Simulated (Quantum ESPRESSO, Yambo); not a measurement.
Related calculations, starting from NaCl (Fm-3m).

The database entry behind the starting cell differs from later determinations by our own check (an axis about 0.4 % short against later determinations), so it need not match the best structure at ambient conditions.

```xyz
2
Lattice="0.0000 2.8100 2.8100 2.8100 0.0000 2.8100 2.8100 2.8100 0.0000" Properties=species:S:1:pos:R:3 pbc="T T T"
Na    0.0000    0.0000    0.0000
Cl    2.8100    2.8100    2.8100
```

The cell and positions come from the Crystallography Open Database and are kept as given unless a step says otherwise.

Binding of the lowest exciton below the direct gap on several meshes. The term is the screened Coulomb energy of one cell of the mesh. Program: Yambo 5.3.0.

| run | mesh cell's Coulomb term (eV) | binding (eV) |
| --- | --- | --- |
| 12×12×12 | 0.4192 | 0.879 |
| 10×10×10 | 0.503 | 0.877 |
| 6×6×6 | 0.8384 | 0.956 |
| 4×4×4 | 1.244 | 1.227 |

Question: Fit the values against the mesh cell's Coulomb term by a straight line and predict the withheld run, 8×8×8 (mesh cell's Coulomb term = 0.6288). How good is the prediction?

Least squares: the means are x = 0.7512 and y = 0.985 eV; Σ(x − x̄)(y − ȳ) = 0.1788 and Σ(x − x̄)² = 0.4225, so the slope is 0.4233.

binding: 0.667 +0.4233 x eV, with an r.m.s. residual of 0.041 eV. It predicts 0.933 eV; the run gave 0.885 eV, a miss of −0.048 eV, 14 % of the range of the series. The form holds roughly.

With all rows in place the slope between neighbours lies between -0.02909 and +0.6686, so the series is no line and its intercept is not to be trusted.

Limits: not at the basis limit; coarse k mesh.

Wall times in the study that this comes from, which may hold more runs than are used here (PBE, NaCl, 2 atoms, cutoff 76 Ry), all on 8 MPI ranks of Arm Neoverse V1, shared host:

| program | run | k-mesh | bands | wall time |
| --- | --- | --- | --- | --- |
| Quantum ESPRESSO's pw.x | SCF | 6×6×6 | – | 3 s |
| Quantum ESPRESSO's pw.x | states at fixed density | 6×6×6 | 18 | 1.9 s |
| Quantum ESPRESSO's pw.x | states at fixed density | 8×8×8 | 18 | 3.1 s |
| Quantum ESPRESSO's pw.x | states at fixed density | 10×10×10 | 18 | 6.7 s |
| Quantum ESPRESSO's pw.x | states at fixed density | 12×12×12 | 18 | 6 s |

Each time is that of one step. Some steps read the files of earlier runs, which need not all be listed here.

[Paths, hosts, dates, memory and timing lines, banners, echoed tables and standing remarks are left out of the program output.]

[Logs are printed without paths, hosts, clocks, repeated set-up lines and the standing remarks that a program may print on its own settings, such as how far it seeks lower states.]

[Runs of the session that timed out or met a known fault of the program may be left out.]

[Hosts, paths, dates, database ids (printed as entryN), source tags and the programs' standing remarks are cut or masked in the printed files.]

[This study's Quantum ESPRESSO runs used version 7.5.]
